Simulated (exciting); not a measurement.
The Ti L₂,₃ edge of atom 1 in Li2TiO3, space group Immm, with 6 O at 1.99 Å (octahedral, site symmetry mmm), was computed at 4 levels: exchange and screened direct term (singlet BSE), exchange term alone (RPA), independent particles and screened direct term alone. Common settings: exciting, all-electron LAPW+lo, LDA, spinor conduction states, 2×2×2 shifted k points, 16 conduction spinor bands, |G+q| up to 4.5 bohr⁻¹ (4.9 in the exchange term), full RPA screening with nempty = 48, Lorentzian half width 0.25 eV.

Energy from the Kohn–Sham onset, core level to the lowest empty state found on the meshes used; all runs on one relative scale:

| E (eV) | run 1 | run 2 | run 3 | run 4 |
| --- | --- | --- | --- | --- |
| -6.25 | 0.01 | 0.02 | 0.04 | 0.00 |
| -6.00 | 0.01 | 0.02 | 0.04 | 0.00 |
| -5.75 | 0.01 | 0.02 | 0.05 | 0.00 |
| -5.50 | 0.01 | 0.02 | 0.07 | 0.00 |
| -5.25 | 0.01 | 0.03 | 0.08 | 0.00 |
| -5.00 | 0.01 | 0.03 | 0.11 | 0.00 |
| -4.75 | 0.01 | 0.04 | 0.16 | 0.01 |
| -4.50 | 0.01 | 0.05 | 0.24 | 0.01 |
| -4.25 | 0.01 | 0.06 | 0.42 | 0.01 |
| -4.00 | 0.01 | 0.09 | 0.88 | 0.01 |
| -3.75 | 0.01 | 0.15 | 2.10 | 0.01 |
| -3.50 | 0.01 | 0.26 | 2.67 | 0.01 |
| -3.25 | 0.01 | 0.45 | 1.75 | 0.01 |
| -3.00 | 0.01 | 0.94 | 0.84 | 0.01 |
| -2.75 | 0.02 | 1.05 | 0.45 | 0.01 |
| -2.50 | 0.02 | 0.46 | 0.33 | 0.01 |
| -2.25 | 0.02 | 0.25 | 0.34 | 0.01 |
| -2.00 | 0.02 | 0.20 | 0.49 | 0.01 |
| -1.75 | 0.03 | 0.22 | 1.01 | 0.01 |
| -1.50 | 0.03 | 0.31 | 1.93 | 0.01 |
| -1.25 | 0.04 | 0.52 | 1.47 | 0.02 |
| -1.00 | 0.05 | 1.11 | 0.64 | 0.02 |
| -0.75 | 0.06 | 1.88 | 0.34 | 0.02 |
| -0.50 | 0.07 | 1.40 | 0.26 | 0.02 |
| -0.25 | 0.10 | 0.94 | 0.30 | 0.03 |
| 0.00 | 0.14 | 0.81 | 0.21 | 0.04 |
| 0.25 | 0.23 | 0.40 | 0.13 | 0.05 |
| 0.50 | 0.44 | 0.23 | 0.10 | 0.08 |
| 0.75 | 0.92 | 0.16 | 0.09 | 0.14 |
| 1.00 | 1.11 | 0.13 | 0.10 | 0.20 |
| 1.25 | 1.49 | 0.12 | 0.11 | 0.24 |
| 1.50 | 1.83 | 0.12 | 0.15 | 0.30 |
| 1.75 | 1.51 | 0.15 | 0.26 | 0.51 |
| 2.00 | 0.69 | 0.22 | 0.57 | 1.08 |
| 2.25 | 0.36 | 0.39 | 1.17 | 0.88 |
| 2.50 | 0.25 | 0.79 | 0.96 | 0.37 |
| 2.75 | 0.22 | 1.61 | 0.42 | 0.20 |
| 3.00 | 0.24 | 1.04 | 0.22 | 0.15 |
| 3.25 | 0.36 | 0.46 | 0.15 | 0.14 |
| 3.50 | 0.71 | 0.28 | 0.14 | 0.18 |
| 3.75 | 1.41 | 0.23 | 0.18 | 0.28 |
| 4.00 | 1.44 | 0.27 | 0.32 | 0.45 |
| 4.25 | 0.97 | 0.42 | 0.74 | 0.69 |
| 4.50 | 0.76 | 0.89 | 0.80 | 1.03 |
| 4.75 | 0.40 | 1.81 | 0.34 | 1.55 |
| 5.00 | 0.22 | 1.39 | 0.17 | 1.01 |
| 5.25 | 0.15 | 0.66 | 0.13 | 0.44 |
| 5.50 | 0.13 | 0.56 | 0.14 | 0.24 |
| 5.75 | 0.13 | 0.44 | 0.10 | 0.17 |
| 6.00 | 0.17 | 0.23 | 0.06 | 0.16 |
| 6.25 | 0.27 | 0.15 | 0.05 | 0.18 |
| 6.50 | 0.51 | 0.11 | 0.04 | 0.28 |
| 6.75 | 0.61 | 0.09 | 0.03 | 0.38 |
| 7.00 | 0.80 | 0.07 | 0.03 | 0.44 |
| 7.25 | 0.94 | 0.06 | 0.02 | 0.56 |
| 7.50 | 0.77 | 0.05 | 0.02 | 0.94 |
| 7.75 | 0.38 | 0.05 | 0.02 | 1.60 |
| 8.00 | 0.21 | 0.05 | 0.02 | 1.02 |
| 8.25 | 0.15 | 0.05 | 0.02 | 0.47 |
| 8.50 | 0.14 | 0.04 | 0.02 | 0.29 |
| 8.75 | 0.16 | 0.04 | 0.02 | 0.25 |

Q: Which run is which, and why?

Run 1: independent particles; highest local maximum in the window at 1.6 eV. Run 2: exchange and screened direct term (singlet BSE); highest local maximum in the window at 4.8 eV. Run 3: screened direct term alone; highest local maximum in the window at -3.6 eV. Run 4: exchange term alone (RPA); highest local maximum in the window at 7.7 eV. The attractive direct term pulls weight down: the curves pass 0.28 at 0.4, -3.4, -4.3 and 1.5 eV in the order of the runs. Exchange is repulsive: the centre of weight of the curve lies at 1.4 eV with it and at -0.9 eV without it. In the runs without the direct term the fine structure is partly noise of the 8-point mesh. Exchange alone moves the bare spectrum by 83 % r.m.s., towards higher energy.

Measured cost of this study's runs, whether or not they are used above (exciting, LDA, LAPW, spin-orbit, Li2TiO3, 6 atoms), on shared hosts:

| run | k-mesh | empty bands | hardware | runs | wall time |
| --- | --- | --- | --- | --- | --- |
| SCF | 2×4×4 | – | 8 MPI ranks of Arm Neoverse V1 | 2 | 94 s each |
| core-level BSE | 2×2×2 | 16 | 8 MPI ranks of Arm Neoverse V1 | 1 | 20 min |
| independent-particle core spectrum, from stored matrix elements | 2×2×2 | 16 | 8 threads of Arm Neoverse V1 | 1 | 1.5 s |
| core-level BSE without the direct term, from stored matrix elements | 2×2×2 | 16 | 8 threads of Arm Neoverse V1 | 1 | 1.5 s |
| core-level BSE without exchange, from stored matrix elements | 2×2×2 | 16 | 8 threads of Arm Neoverse V1 | 1 | 1.5 s |

Each time is that of one step. Some steps read the files of earlier runs, which need not all be listed here.

[Hosts, paths, dates, database ids (printed as entryN), source tags and the programs' standing remarks are cut or masked in the printed files.]
